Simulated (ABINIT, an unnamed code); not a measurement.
Planning a run of ABINIT 10.8.3.22 (patched build) on NaH (Fm-3m). The input:

```
acell 3*1.0 Angstrom
rprim 
  -0.000000000000 2.386421665200 2.386421665200
  2.386421665200 -0.000000000000 2.386421665200
  2.386421665200 2.386421665200 -0.000000000000
ntypat 2
znucl 11 1
natom 2
typat 1 2
xred 
  0.000000000000 0.000000000000 0.000000000000
  0.500000000000 0.500000000000 0.500000000000
pp_dirpath "pseudos"
pseudos "Na.upf, H.upf"
ecut 38
ngkpt 8 8 8
nshiftk 1
shiftk 0.11 0.21 0.31
kptopt 3
chksymbreak 0
iscf -2
irdden 1
istwfk *1
nband 19
nbdbuf 4
tolwfr 1e-09
nstep 60
prtvol 0
indata_prefix "in"
outdata_prefix "out"
tmpdata_prefix "tmp"
```

```sh
abinit run.abi > log
```

Q: Estimate wall time and host memory on 1 MPI rank of Arm Neoverse V1, shared host.

It took 2.9 min; on shared hardware allow 88 s to 5.8 min. Peak host memory was 0.37 GiB.

[Paths, hosts, dates, memory and timing lines, banners, echoed tables and standing remarks are left out of the program output.]

[Logs are printed without paths, hosts, clocks, repeated set-up lines and the standing remarks that a program may print on its own settings, such as how far it seeks lower states.]

[Runs of the session that timed out or met a known fault of the program may be left out.]

[Hosts, paths, dates, database ids (printed as entryN), source tags and the programs' standing remarks are cut or masked in the printed files.]

[G0W0 gaps are taken among the corrected bands and points alone; a level outside them can change the order at an edge.]

[Where the unnamed code stands beside ABINIT at settings called matched, ABINIT's density can come from a denser mesh and the files from another edition; pairs whose starting gaps differed by over 0.03 eV were left out, so agreement reads better than it is.]
